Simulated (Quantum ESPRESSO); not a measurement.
# Angle-resolved view of the (101) face of In (6-atom slab), part 2 of 4

Wanted: the bands by layer, the work function or ionisation potential, and valence spectra of the (101) face of In (6-atom slab). Spin–orbit coupling is left out of the bands unless a step names it.

Quantum ESPRESSO 7.5; DFT, PBEsol, plane waves, ultrasoft GBRV pseudopotentials, scalar-relativistic.

So far, work function, upper face (eV): step 4 (planar potential and vacuum level) 3.95.

### Step 5. Projected DOS and spectra

projwfc.x splits the states by atom and shell, which the spectra need, since each shell has its own cross section.

projwfc.in

```
&projwfc
  prefix = 'pes'
  outdir = './tmp'
  filpdos = 'pes'
  ngauss = 0
  degauss = 0.01102
  DeltaE = 0.05
  Emin = -26.2
  Emax = 15.8
/
```

Command:

```bash
> OMP_NUM_THREADS=1 mpirun -n 4 projwfc.x -in projwfc.in > projwfc.out
```

Log:

```text
[banner, memory and clock lines left out]
Program PROJWFC v.7.5 starts

          URL

     ./tmp/pes.save/

     IMPORTANT: XC functional enforced from input :
     Exchange-correlation= PBESOL
                           (   1   4  10   8   0   0   0)
     Any further DFT definition will be discarded
     Please, verify this is what you really want

     negative rho (up, down):  9.676E-05 0.000E+00

     Gaussian broadening (read from input): ngauss,degauss=   0    0.011020

     Calling projwave ....
     one sub-group per band group will be used

     linear algebra parallelized on   4 procs

  Problem Sizes
  natomwfc =           54
  nx       =           27
  nbnd     =           49
  nkstot   =          244
  npwx     =         2251
  nkb      =          108

     Atomic states used for projection
     (read from pseudopotential files):

     state #   1: atom   1 (In ), wfc  1 (l=2 m= 1)
     state #   2: atom   1 (In ), wfc  1 (l=2 m= 2)
     state #   3: atom   1 (In ), wfc  1 (l=2 m= 3)
     state #   4: atom   1 (In ), wfc  1 (l=2 m= 4)
     state #   5: atom   1 (In ), wfc  1 (l=2 m= 5)
     state #   6: atom   1 (In ), wfc  2 (l=0 m= 1)
     state #   7: atom   1 (In ), wfc  3 (l=1 m= 1)
     state #   8: atom   1 (In ), wfc  3 (l=1 m= 2)
     state #   9: atom   1 (In ), wfc  3 (l=1 m= 3)
     state #  10: atom   2 (In ), wfc  1 (l=2 m= 1)
     state #  11: atom   2 (In ), wfc  1 (l=2 m= 2)
     state #  12: atom   2 (In ), wfc  1 (l=2 m= 3)
     state #  13: atom   2 (In ), wfc  1 (l=2 m= 4)
     state #  14: atom   2 (In ), wfc  1 (l=2 m= 5)
     state #  15: atom   2 (In ), wfc  2 (l=0 m= 1)
     state #  16: atom   2 (In ), wfc  3 (l=1 m= 1)
[...]
state #  47: atom   6 (In ), wfc  1 (l=2 m= 2)
     state #  48: atom   6 (In ), wfc  1 (l=2 m= 3)
     state #  49: atom   6 (In ), wfc  1 (l=2 m= 4)
     state #  50: atom   6 (In ), wfc  1 (l=2 m= 5)
     state #  51: atom   6 (In ), wfc  2 (l=0 m= 1)
     state #  52: atom   6 (In ), wfc  3 (l=1 m= 1)
     state #  53: atom   6 (In ), wfc  3 (l=1 m= 2)
     state #  54: atom   6 (In ), wfc  3 (l=1 m= 3)

 k =   0.0000000000  0.0000000000  0.0000000000
==== e(   1) =   -10.80084 eV ====
     psi = 0.173*[#  46]+0.173*[#   1]+0.161*[#  19]+0.161*[#  28]+0.153*[#  37]
          +0.153*[#  10]+0.003*[#  15]+0.003*[#  42]+0.003*[#  24]+0.003*[#  33]
          +0.002*[#   6]+0.002*[#  51]+0.001*[#  14]+0.001*[#  41]+0.001*[#   5]
          +0.001*[#  50]
    |psi|^2 = 0.999
==== e(   2) =   -10.79772 eV ====
     psi = 0.156*[#   1]+0.156*[#  46]+0.093*[#  19]+0.093*[#  28]+0.054*[#  14]
          +0.054*[#  41]+0.051*[#  23]+0.051*[#  32]+0.025*[#  20]+0.025*[#  29]
          +0.022*[#  13]+0.022*[#  40]+0.021*[#  11]+0.021*[#  22]+0.021*[#  31]
          +0.021*[#  38]+0.017*[#   5]+0.017*[#  50]+0.010*[#  10]+0.010*[#  37]
          +0.008*[#  21]+0.008*[#  30]+0.007*[#   4]+0.007*[#  49]+0.006*[#  12]
          +0.006*[#  39]+0.006*[#   2]+0.006*[#  47]+0.002*[#   3]+0.002*[#  48]

    |psi|^2 = 0.999
==== e(   3) =   -10.79340 eV ====
     psi = 0.253*[#  10]+0.253*[#  37]+0.177*[#   1]+0.177*[#  46]+0.018*[#  14]
          +0.018*[#  41]+0.016*[#  23]+0.016*[#  32]+0.009*[#  20]+0.009*[#  29]
          +0.007*[#  13]+0.007*[#  40]+0.007*[#  22]+0.007*[#  31]+0.003*[#   2]
          +0.003*[#  21]+0.003*[#  30]+0.003*[#  47]+0.002*[#  15]+0.002*[#  42]
          +0.002*[#   6]+0.002*[#  51]+0.002*[#  11]+0.002*[#  38]
    |psi|^2 = 0.999
==== e(   4) =   -10.78452 eV ====
     psi = 0.200*[#   1]+0.200*[#  46]+0.117*[#  10]+0.117*[#  37]+0.056*[#  14]
          +0.056*[#  41]+0.033*[#   5]+0.033*[#  50]+0.032*[#  19]+0.032*[#  28]
          +0.023*[#  13]+0.023*[#  40]+0.014*[#   4]+0.014*[#  49]+0.007*[#  11]
          +0.007*[#  38]+0.006*[#   2]+0.006*[#  47]+0.004*[#  20]+0.004*[#  29]
          +0.002*[#  12]+0.002*[#  39]+0.002*[#   3]+0.002*[#  48]+0.001*[#  23]
          +0.001*[#  32]+0.001*[#  21]+0.001*[#  30]
    |psi|^2 = 0.999
==== e(   5) =   -10.77650 eV ====
     psi = 0.243*[#  19]+0.243*[#  28]+0.077*[#  10]+0.077*[#  37]+0.064*[#  14]
          +0.064*[#  41]+0.056*[#   1]+0.056*[#  46]+0.026*[#  13]+0.026*[#  40]
          +0.013*[#  23]+0.013*[#  32]+0.005*[#  22]+0.005*[#  31]+0.005*[#   2]
[...]
+0.001*[#   3]+0.001*[#  48]
    |psi|^2 = 0.999
==== e(   6) =   -10.77184 eV ====
     psi = 0.184*[#  28]+0.184*[#  19]+0.096*[#  10]+0.096*[#  37]+0.093*[#   1]
[...]
|psi|^2 = 0.999
==== e(   7) =   -10.76343 eV ====
     psi = 0.206*[#  23]+0.206*[#  32]+0.094*[#  14]+0.094*[#  41]+0.083*[#  22]
[...]
+0.002*[#  46]
    |psi|^2 = 0.999
==== e(   8) =   -10.75213 eV ====
     psi = 0.177*[#  14]+0.177*[#  41]+0.118*[#   5]+0.118*[#  50]+0.071*[#  13]
[...]
+0.001*[#   1]+0.001*[#  46]+0.001*[#  12]+0.001*[#  39]
    |psi|^2 = 0.999
==== e(   9) =   -10.73166 eV ====
     psi = 0.189*[#   5]+0.189*[#  50]+0.105*[#  23]+0.105*[#  32]+0.077*[#   4]
[...]
+0.011*[#  46]+0.010*[#  10]+0.010*[#  37]
    |psi|^2 = 0.999
==== e(  10) =   -10.71426 eV ====
     psi = 0.181*[#   5]+0.181*[#  50]+0.073*[#   4]+0.073*[#  49]+0.069*[#  23]
[...]
+0.002*[#  38]+0.002*[#  47]
    |psi|^2 = 0.999
==== e(  11) =   -10.70343 eV ====
     psi = 0.135*[#  10]+0.135*[#  37]+0.081*[#  14]+0.081*[#  41]+0.073*[#   5]
[...]
+0.003*[#  48]+0.002*[#  20]+0.002*[#  29]
    |psi|^2 = 0.999
==== e(  12) =   -10.69663 eV ====
     psi = 0.190*[#  19]+0.190*[#  28]+0.094*[#  10]+0.094*[#  37]+0.066*[#  23]
[...]
|psi|^2 = 0.999
==== e(  13) =   -10.68994 eV ====
     psi = 0.125*[#  13]+0.125*[#  40]+0.118*[#  22]+0.118*[#  31]+0.056*[#  21]
[...]
+0.006*[#   5]+0.006*[#  50]+0.005*[#   2]+0.005*[#  47]
    |psi|^2 = 0.999
==== e(  14) =   -10.67757 eV ====
     psi = 0.225*[#  13]+0.225*[#  40]+0.091*[#  14]+0.091*[#  41]+0.089*[#  22]
[...]
|psi|^2 = 0.999
==== e(  15) =   -10.66868 eV ====
     psi = 0.147*[#  22]+0.147*[#  31]+0.081*[#   4]+0.081*[#  49]+0.069*[#  13]
[...]
|psi|^2 = 1.000
==== e(  16) =   -10.66476 eV ====
     psi = 0.173*[#  13]+0.173*[#  40]+0.091*[#  22]+0.091*[#  31]+0.070*[#   4]
[...]
|psi|^2 = 1.000
[...]
+0.002*[#  30]+0.001*[#  11]+0.001*[#  38]
[...]
+0.001*[#  11]+0.001*[#  38]+0.001*[#   2]+0.001*[#  47]
[...]
+0.013*[#   3]+0.013*[#  48]+0.006*[#   4]+0.006*[#  49]
[...]
+0.005*[#  23]+0.005*[#  32]+0.002*[#  22]+0.002*[#  31]
[...]
+0.001*[#  50]+0.001*[#  22]+0.001*[#  31]
[...]
+0.004*[#  20]+0.004*[#  29]+0.003*[#  23]+0.003*[#  32]
[...]
+0.016*[#  12]+0.016*[#  39]+0.001*[#   5]+0.001*[#  50]
[...]
+0.002*[#  50]
[...]
+0.002*[#  22]+0.002*[#  31]
[...]
+0.004*[#   4]+0.004*[#  49]+0.002*[#   5]+0.002*[#  50]
[...]
+0.001*[#   5]+0.001*[#  50]
[...]
+0.002*[#  16]+0.002*[#  43]
[...]
+0.008*[#   7]+0.008*[#  52]
[...]
+0.001*[#   1]+0.001*[#  46]
[...]
+0.002*[#  46]
[...]
+0.002*[#  37]+0.001*[#   1]+0.001*[#  46]
[...]
+0.001*[#  24]+0.001*[#  33]
[...]
+0.005*[#   6]+0.005*[#  51]+0.002*[#  19]+0.002*[#  28]
[...]
+0.002*[#  10]+0.002*[#  37]
[...]
+0.023*[#   6]+0.023*[#  51]
[...]
+0.002*[#   6]+0.002*[#  51]
[...]
+0.001*[#  15]+0.001*[#  42]
[...]
+0.008*[#   9]+0.008*[#  54]
[...]
+0.014*[#  27]+0.014*[#  36]
[...]
+0.001*[#  24]+0.001*[#  33]
[...]
k =   0.0000000000  0.0538667548  0.0000000000
[...]
+0.001*[#  21]+0.001*[#  30]
[...]
+0.001*[#  29]
[...]
+0.003*[#  29]+0.003*[#  49]+0.002*[#  11]+0.002*[#  38]
[...]
+0.002*[#  39]
[...]
+0.002*[#   2]+0.002*[#  47]+0.002*[#  12]+0.002*[#  39]
[...]
+0.009*[#  37]+0.005*[#   1]+0.005*[#  46]
[...]
+0.001*[#  37]
[...]
+0.007*[#   2]+0.007*[#  47]+0.002*[#  10]+0.002*[#  37]
[...]
+0.002*[#  47]+0.002*[#  11]+0.002*[#  38]
[...]
+0.014*[#  13]+0.014*[#  40]+0.006*[#   4]+0.006*[#  49]
[...]
+0.001*[#  28]
[...]
+0.005*[#   4]+0.005*[#  49]+0.003*[#   5]+0.003*[#  50]
[...]
+0.003*[#  32]+0.001*[#   5]+0.001*[#  50]
[...]
+0.002*[#  31]+0.002*[#  40]+0.001*[#   4]+0.001*[#  49]
[...]
+0.001*[#  43]+0.001*[#  27]+0.001*[#  36]
[...]
+0.002*[#  36]+0.001*[#  18]+0.001*[#  45]
[...]
+0.001*[#  46]
[...]
+0.001*[#  36]
[...]
+0.002*[#  42]+0.001*[#   6]+0.001*[#  51]
[...]
k =   0.0000000000  0.1077335096  0.0000000000
[...]
+0.001*[#  51]
[...]
+0.002*[#  37]+0.001*[#   2]+0.001*[#  47]
[...]
+0.001*[#  30]
[...]
+0.005*[#  37]+0.002*[#   2]+0.002*[#  47]
[...]
+0.003*[#  46]+0.001*[#  21]+0.001*[#  30]
[...]
+0.003*[#  29]
[...]
+0.001*[#  29]
[...]
+0.001*[#  28]
[...]
+0.003*[#  28]
[...]
+0.004*[#  36]+0.001*[#  16]+0.001*[#  43]
[...]
k =   0.0000000000  0.1616002645  0.0000000000
[...]
+0.004*[#   9]+0.004*[#  54]
[...]
+0.002*[#   6]+0.002*[#  51]
[...]
+0.001*[#  15]+0.001*[#  42]
[...]
+0.007*[#   8]+0.007*[#  53]+0.004*[#  15]+0.004*[#  42]
[...]
+0.005*[#  15]+0.005*[#  42]+0.004*[#   6]+0.004*[#  51]
[...]
+0.002*[#  15]+0.002*[#  42]
[...]
k =   0.0000000000  0.2154670193  0.0000000000
[...]
+0.002*[#  32]+0.002*[#  38]+0.001*[#  14]+0.001*[#  41]
[...]
+0.004*[#  32]+0.001*[#  14]+0.001*[#  41]
[...]
+0.004*[#   4]+0.004*[#  49]+0.002*[#  22]+0.002*[#  31]
[...]
psi
[... cut ...]
0.032*[#  43]+0.029*[#  25]+0.029*[#  34]+0.028*[#  15]
[...]
+0.021*[#   6]+0.021*[#  51]+0.007*[#  18]+0.007*[#  45]
[...]
+0.006*[#  15]+0.006*[#  42]
[...]
+0.001*[#  32]
[...]
+0.001*[#  41]
[...]
+0.001*[#  50]
[...]
+0.010*[#  27]+0.010*[#  36]+0.002*[#  14]+0.002*[#  41]
[...]
+0.001*[#  32]
[...]
+0.002*[#  50]
[...]
+0.013*[#   6]+0.013*[#  25]+0.013*[#  34]+0.013*[#  51]
[...]
+0.004*[#   9]+0.004*[#  54]
[...]
+0.001*[#  50]
[...]
k =  -0.5000000000 -0.4795583206  0.0000000000
[...]
+0.004*[#  37]+0.003*[#   4]+0.004*[#  49]
[...]
+0.001*[#  15]+0.001*[#  42]
[...]
+0.002*[#  28]+0.001*[#  27]+0.001*[#  36]
[...]
+0.006*[#  46]+0.004*[#  10]+0.004*[#  37]
[...]
+0.001*[#  16]+0.001*[#  43]
[...]
+0.005*[#  50]+0.004*[#  22]+0.004*[#  31]
[...]
+0.007*[#  40]+0.006*[#  22]+0.006*[#  31]
[...]
+0.004*[#  50]
    |psi|^2 = 1.000
==== e(  22) =   -10.45788 eV ====
     psi = 0.066*[#   4]+0.066*[#  49]+0.061*[#  22]+0.061*[#  31]+0.057*[#  20]
[...]
+0.014*[#  41]+0.011*[#  21]+0.011*[#  30]
    |psi|^2 = 1.000
==== e(  23) =   -10.44671 eV ====
     psi = 0.125*[#  13]+0.125*[#  40]+0.084*[#   4]+0.084*[#  49]+0.064*[#  10]
[...]
|psi|^2 = 1.000
==== e(  24) =   -10.44255 eV ====
     psi = 0.211*[#  22]+0.211*[#  31]+0.088*[#  13]+0.088*[#  40]+0.048*[#  23]
[...]
+0.001*[#  48]
    |psi|^2 = 1.000
==== e(  25) =   -10.43434 eV ====
     psi = 0.260*[#   4]+0.260*[#  49]+0.090*[#  13]+0.090*[#  40]+0.052*[#   5]
[...]
+0.001*[#  23]+0.001*[#  32]+0.001*[#  48]
    |psi|^2 = 1.000
==== e(  26) =   -10.42860 eV ====
     psi = 0.131*[#  13]+0.131*[#  40]+0.075*[#  22]+0.075*[#  31]+0.067*[#  14]
[...]
|psi|^2 = 1.000
==== e(  27) =   -10.42293 eV ====
     psi = 0.257*[#   4]+0.257*[#  49]+0.049*[#   5]+0.049*[#  50]+0.047*[#  10]
[...]
+0.011*[#  47]+0.009*[#  11]+0.009*[#  38]+0.009*[#  22]+0.009*[#  31]
          +0.008*[#   1]+0.008*[#  46]+0.007*[#  14]+0.007*[#  41]+0.006*[#   3]
          +0.006*[#  48]+0.006*[#  19]+0.006*[#  28]+0.002*[#  23]+0.002*[#  32]

    |psi|^2 = 1.000
==== e(  28) =   -10.41862 eV ====
     psi = 0.135*[#  22]+0.135*[#  31]+0.096*[#  13]+0.096*[#  40]+0.065*[#  10]
          +0.065*[#  37]+0.056*[#   4]+0.056*[#  49]+0.053*[#  19]+0.053*[#  28]
          +0.028*[#  20]+0.028*[#  29]+0.017*[#  23]+0.017*[#  32]+0.012*[#  11]
          +0.012*[#  38]+0.008*[#   5]+0.008*[#  50]+0.007*[#  12]+0.007*[#  39]
          +0.006*[#   3]+0.006*[#  48]+0.005*[#  14]+0.005*[#  41]+0.004*[#  21]
          +0.004*[#  30]+0.004*[#   2]+0.004*[#  47]+0.003*[#   1]+0.003*[#  46]

    |psi|^2 = 1.000
==== e(  29) =   -10.40349 eV ====
     psi = 0.167*[#  22]+0.167*[#  31]+0.070*[#  13]+0.070*[#  40]+0.065*[#  10]
          +0.065*[#  37
```

The job ended after 6 s (4 MPI ranks of Intel Xeon 6975P-C (Granite Rapids), shared host; 24 s of CPU time).

Numbers from this step:

```yaml
zero_of_energy: Fermi level
share_of_occupied_states_in_no_projected_shell: 0.0023 of the occupied states in the window
dos_at_the_fermi_level: 2.781 states/eV/cell
```

The DOS has structure finer than the step of the table below, so its rows give means over 1 eV, whole bins alone (the curve runs from -15.2 to 2.31 eV). Peaks (eV: height): total -14.4: 120; In 5p -14.5: 0.368, -0.7: 2.61, 1.5: 2.76; In 5s -4.4: 1.59, 0.8: 0.756; In 4d -14.4: 120.

The DOS by E, zero at the Fermi level; means over each step; values in states/eV/cell:

```
E (eV)    total   In 5p    In 5s    In 4d
   -14     40.4  0.0909   0.0261     40.3
   -13        0       0        0        0
   -12        0       0        0        0
   -11        0       0        0        0
   -10  0.00797  5.1e-4  0.00742        0
    -9    0.542   0.108    0.432   4.8e-4
    -8     1.06   0.348    0.702  0.00324
    -7     1.43   0.561    0.855  0.00787
    -6     1.78   0.735     1.02   0.0133
    -5     2.11   0.830     1.24   0.0187
    -4     2.37   0.826     1.50   0.0215
    -3     2.20   0.858     1.31   0.0144
    -2     2.18    1.34    0.807   0.0124
    -1     2.85    2.26    0.530   0.0190
     0     2.91    2.15    0.675   0.0176
     1     3.20    2.40    0.660   0.0190
```

Simulated valence spectra by photon energy, shown to 13 eV, since a deeper line would dwarf them at some energies; the 100 % can be that line's tail at the edge; this run's widths, added to any smearing of the DOS itself: Gaussian 0.2 eV, Lorentzian 0.1 eV. Intensity against binding energy, zero at the Fermi level; values in % of the maximum within 13 eV:

```
binding energy (eV)  21.2 eV  100 eV  1486.7 eV  2984.3 eV  8047.8 eV
               -1.0     1.10    1.65       1.68       1.77       1.20
               -0.5     2.60    2.68       2.76       3.22       2.43
                0.0     43.4    28.9       30.8       41.4       35.5
                0.5     96.7    58.7       63.9       85.9       72.4
                1.0     95.5    54.8       60.5       80.8       66.8
                1.5     66.1    41.8       45.0       60.2       50.6
                2.0     54.5    54.8       54.1       75.6       70.6
                2.5     45.7    61.9       57.5       81.4       78.9
                3.0     35.1    69.8       62.0       88.8       89.1
                3.5     31.4    71.9       63.1       90.0       90.8
                4.0     34.9    78.3       69.4       98.7       99.2
                4.5     36.7    76.4       68.5       96.9       96.7
                5.0     34.5    66.7       60.0       84.4       83.4
                5.5     32.3    59.0       53.0       74.2       72.6
                6.0     31.0    58.7       52.4       73.4       72.0
                6.5     26.0    48.7       44.2       61.6       60.1
                7.0     23.9    48.0       43.5       60.6       59.4
                7.5     19.3    42.6       38.7       53.6       52.6
                8.0     15.0    38.5       35.0       48.1       47.3
                8.5     9.59    31.5       29.0       39.0       38.0
                9.0     5.01    26.1       24.4       31.6       30.1
                9.5    0.977    13.3       13.0       13.3       9.57
               10.0    0.289    10.9       10.9       8.41       3.03
               10.5    0.199    13.5       13.4       10.0       3.15
               11.0    0.153    17.5       17.4       12.9       3.80
               11.5        -    23.9       23.9       17.5       4.98
               12.0        -    34.9       34.9       25.5       7.10
               12.5        -    56.1       56.1       40.9       11.2
```

[end of part 2 of 4]

[Logs are printed without paths, hosts, clocks, repeated set-up lines and the standing remarks that a program may print on its own settings, such as how far it seeks lower states.]

[Hosts, paths, dates, database ids (printed as entryN), source tags and the programs' standing remarks are cut or masked in the printed files.]

[Maps of the electrostatic potential energy from the unnamed code leave out the sawtooth potential of an applied field or a dipole correction, so their vacuum need not be flat; work functions include it.]
